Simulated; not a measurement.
# Collinear magnetic orders of EuMn2As2, part 2 of 2

Aim: find out whether EuMn2As2 carries moments, and which collinear order costs least.

Plane-wave spin-polarised DFT; first run at PBE with U = 6 eV on Eu f; each input names its own settings.

So far, largest site moment (μB): step 2 (run 1 (ferro +++)) 6.94; step 3 (order 2, typed as antiferro q=(0,1/2,1/2) +−+−−+) 6.88; step 4 (order 3, typed as antiferro q=(0,1/2,0) +−+−−+) 6.89; step 5 (run 4 (antiferro q=(0,0,1/2) +−+−−+)) 6.87.

In doubt: couplings from runs with rigid moments are approximate, which bears on exchange couplings and what follows from them.

## Step 6: Start 5: antiferro q=(0,1/2,0) +−+−+−

Level of this step: PBE with U = 6 eV on Eu f; plane-wave spin-polarised DFT, collinear, default PAW files, self-consistent single point.

This order needs a doubled cell of 10 atoms.

The input, input.yaml:

```yaml
crystal:
  lattice:
    - [4.287, 0.0, 0.0]
    - [-4.287, 7.425301812, 0.0]
    - [0.0, 0.0, 7.225]
  atoms:
    - { symbol: Eu, position: [0.0, 0.0, 0.0], spin: 7.0 }
    - { symbol: Eu, position: [0.0, 0.5, 0.0], spin: -7.0 }
    - { symbol: Mn, position: [0.3333333333, 0.3333333334, 0.62], spin: 3.5 }
    - { symbol: Mn, position: [0.3333333333, 0.8333333333, 0.62], spin: -3.5 }
    - { symbol: Mn, position: [0.6666666667, 0.1666666666, 0.38], spin: 3.5 }
    - { symbol: Mn, position: [0.6666666667, 0.6666666666, 0.38], spin: -3.5 }
    - { symbol: As, position: [0.3333333333, 0.3333333334, 0.26] }
    - { symbol: As, position: [0.3333333333, 0.8333333333, 0.26] }
    - { symbol: As, position: [0.6666666667, 0.1666666666, 0.74] }
    - { symbol: As, position: [0.6666666667, 0.6666666666, 0.74] }
magnetization:
  spin_polarized: true
kpoints:
  mp_grid: { grid: [10, 5, 6] }
hamiltonian:
  xc: pbe
  hubbard: { sites: [{ species: Eu, l: f, u_eff: 6.0 }] }
scf:
  occupations: { method: fermi_dirac, width: 0.1 }
  lower_state_search: "off"
checkpoint:
  write: ground.run
  compress: false
  write_wavefunctions: false
  write_every: 100000
```

Launch:

```console
dft run input.yaml --threads 4 --pin off --max-ram 8192MiB --backend cpu --events-out ev --progress --plain --runs-dir out
```

Numbers of over 12 decimals in the logs are rounded to 6 here.

Output:

```text
[...]
Crystal: 10 atoms, lattice volume = 229.988 Å³
Basis set: ecut = 420 eV, 4491 PW (Γ)
Bands: 110, of which v1, the nominal top of the filled ones, is band 77 counted from 1 (76 counted from 0)
Symmetry: 2 space group operations
[...]
k-points: 96 of 300 (time reversal used)
[...]
Starting moments: Σ|m| = 28 μB on 6 of 10 sites
[...]
Free energy (F): -52557.465268 eV
[...]
Internal energy: -52557.360223 eV  (E = F + TS)
E sigma→0 (E₀):  -52557.412746 eV
Entropy (-TS):   -0.105045 eV (-10.504 meV/atom)
Fermi energy:    10.639460 eV
[...]
Occupation matrices written to <dir>
[key lines of the parts left out:]
SCF converged after 20 iterations
Magnetization: -0.0000 μB (77.0000 up, 77.0000 down)
```

Run time: 3.8 min. Hardware: 4 threads of Arm Neoverse V2, shared host; peak memory 4 GiB; 15 min of CPU time.

The run ends antiferromagnetic, with moments up to 6.88 μB, 74.4 meV an atom below the first run in free energy.

## Step 7: Start 6: antiferro q=(0,0,1/2) +−+−+−

This order needs a doubled cell of 10 atoms.

input.yaml, the sections that differ from step 6:

```yaml
crystal:
  lattice:
    - [4.287, 0.0, 0.0]
    - [-2.1435, 3.712650906, 0.0]
    - [0.0, 0.0, 14.45]
  atoms:
    - { symbol: Eu, position: [0.0, 0.0, 0.0], spin: 7.0 }
    - { symbol: Eu, position: [0.0, 0.0, 0.5], spin: -7.0 }
    - { symbol: Mn, position: [0.3333333333, 0.6666666667, 0.31], spin: 3.5 }
    - { symbol: Mn, position: [0.3333333333, 0.6666666667, 0.81], spin: -3.5 }
    - { symbol: Mn, position: [0.6666666667, 0.3333333333, 0.19], spin: 3.5 }
    - { symbol: Mn, position: [0.6666666667, 0.3333333333, 0.69], spin: -3.5 }
    - { symbol: As, position: [0.3333333333, 0.6666666667, 0.13] }
    - { symbol: As, position: [0.3333333333, 0.6666666667, 0.63] }
    - { symbol: As, position: [0.6666666667, 0.3333333333, 0.37] }
    - { symbol: As, position: [0.6666666667, 0.3333333333, 0.87] }
kpoints:
  mp_grid: { grid: [10, 10, 3] }
# magnetization, hamiltonian, scf, checkpoint: as in step 6
```

Output:

```text
[...]
Crystal: 10 atoms, lattice volume = 229.988 Å³
Basis set: ecut = 420 eV, 4483 PW (Γ)
Bands: 110, of which v1, the nominal top of the filled ones, is band 77 counted from 1 (76 counted from 0)
Symmetry: 6 space group operations
[...]
k-points: 36 of 300 (time reversal used)
[...]
Starting moments: Σ|m| = 28 μB on 6 of 10 sites
[...]
Free energy (F): -52556.765514 eV
[...]
Internal energy: -52556.422631 eV  (E = F + TS)
E sigma→0 (E₀):  -52556.594073 eV
Entropy (-TS):   -0.342883 eV (-34.288 meV/atom)
Fermi energy:    10.697191 eV
[...]
Occupation matrices written to <dir>
[key lines of the parts left out:]
SCF converged after 22 iterations
Magnetization: 0.0000 μB (77.0000 up, 77.0000 down)
```

Run time: 46 s. Hardware: 4 threads; peak memory 1.8 GiB.

The run ends antiferromagnetic, with moments up to 6.89 μB, 4.44 meV an atom below the first run in free energy.

## Step 8: The states side by side

Lowest of the starts tried; no proof of the ground state. Ranking, by row:

```tsv
typed order	final state	order kept	energy over the lowest (meV an atom)	energy (meV a magnetic atom)	largest moment (μB)	net moment (μB a cell)	atoms
antiferro q=(0,0,1/2) +-+--+	antiferromagnetic	yes	0	0	6.867	0	10
antiferro q=(0,1/2,1/2) +-+--+	antiferromagnetic	yes	11.8	19.66	6.884	0	10
antiferro q=(0,1/2,0) +-+--+	antiferromagnetic	yes	14.18	23.64	6.885	0	10
antiferro q=(0,1/2,0) +-+-+-	antiferromagnetic	yes	53.26	88.77	6.884	0	10
antiferro q=(0,0,1/2) +-+-+-	antiferromagnetic	yes	123.2	205.4	6.886	0	10
ferro +++	ferromagnetic	yes	127.7	212.8	6.936	15.46	5
```

## Step 9: Do the couplings give these energies?

Couplings from a run on the lowest state (rigid moments), the nearest shells, then any above a tenth of the largest J:

```tsv
pair	distance (Å)	mean J (meV)	range within the shell (meV)
Mn–Mn	3.02	-43.0	0
Eu–Mn	3.70	-0.820	0
Eu–Eu	4.29	0.255	0
Mn–Mn	4.29	-7.85	0
Eu–Mn	5.12	1.12	0
Mn–Mn	5.25	-1.24	0
Eu–Mn	5.66	0.883	0
Mn–Mn	6.02	-0.778	0
```

With E = −Σ J e·e over ordered pairs, summed pair by pair out to 7.93 Å, the orders cost (meV a magnetic atom):

```tsv
typed order	self-consistent	from the couplings
antiferro q=(0,0,1/2) +-+--+	0.0	0.0
antiferro q=(0,1/2,1/2) +-+--+	19.7	17.6
antiferro q=(0,1/2,0) +-+--+	23.6	18.8
antiferro q=(0,1/2,0) +-+-+-	88.8	68.1
antiferro q=(0,0,1/2) +-+-+-	205.4	169.0
ferro +++	212.8	174.8
```

## Step 10: Results

```yaml
lowest_state_found: antiferromagnetic (typed antiferro q=(0,0,1/2) +−+−−+)
largest_site_moment_in_that_state: 6.87 μB
net_moment_a_cell_in_that_state: 0 μB
next_state: antiferromagnetic, 19.7 meV a magnetic atom higher
```

What this shows: Of the runs that finished, the antiferromagnetic state from the start «antiferro q=(0,0,1/2) +−+−−+» lies lowest, with moments up to 6.87 μB, 20 meV a magnetic atom below the next, another antiferromagnetic state. The moments on Eu and Mn change by no more than 3 % between the orders, so they keep their size. A coupling run on the lowest state with moments reads a negative rotation (-43 meV a cell at q = (0.00, 0.10, 0.00) of its cell, a point of a coarse mesh), so another order, collinear or not, may lie lower; for orders in the ranking the self-consistent energies outweigh this reading. The couplings rank the orders as the self-consistent runs do; the largest miss is 38.0 meV, on an order at 213 meV. These are free energies at a smearing of 0.1 eV; extrapolated to zero width the step to the next state is 15.0 meV a magnetic atom.

What this leaves open: The k meshes of the cells are not all equivalent, which blurs small differences. Only free energies at a smearing of 0.1 eV are compared; with states at the Fermi level the differences shift at zero width. Only 6 distinct end states were reached, which is no proof of the ground state: further patterns and wavevectors are not in the ranking. The cell is a database entry; whether it is the phase that this substance takes at low temperature was not checked, so the results belong to this structure alone. The program's own search for lower states was off in the run that this rests on. The 4f shell is half filled, so it carries no orbital moment to first order.

[Logs and program files are shortened in this print: banners, set-up blocks, solver, clock and traceback lines can be left out without a mark of their own.]

[Logs are printed without paths, hosts, clocks, repeated set-up lines and the standing remarks that a program may print on its own settings, such as how far it seeks lower states.]

[Hosts, paths, dates, database ids (printed as entryN), source tags and the programs' standing remarks are cut or masked in the printed files.]

[Where a cell is said to come from a database of computed structures, the database is the Materials Project.]
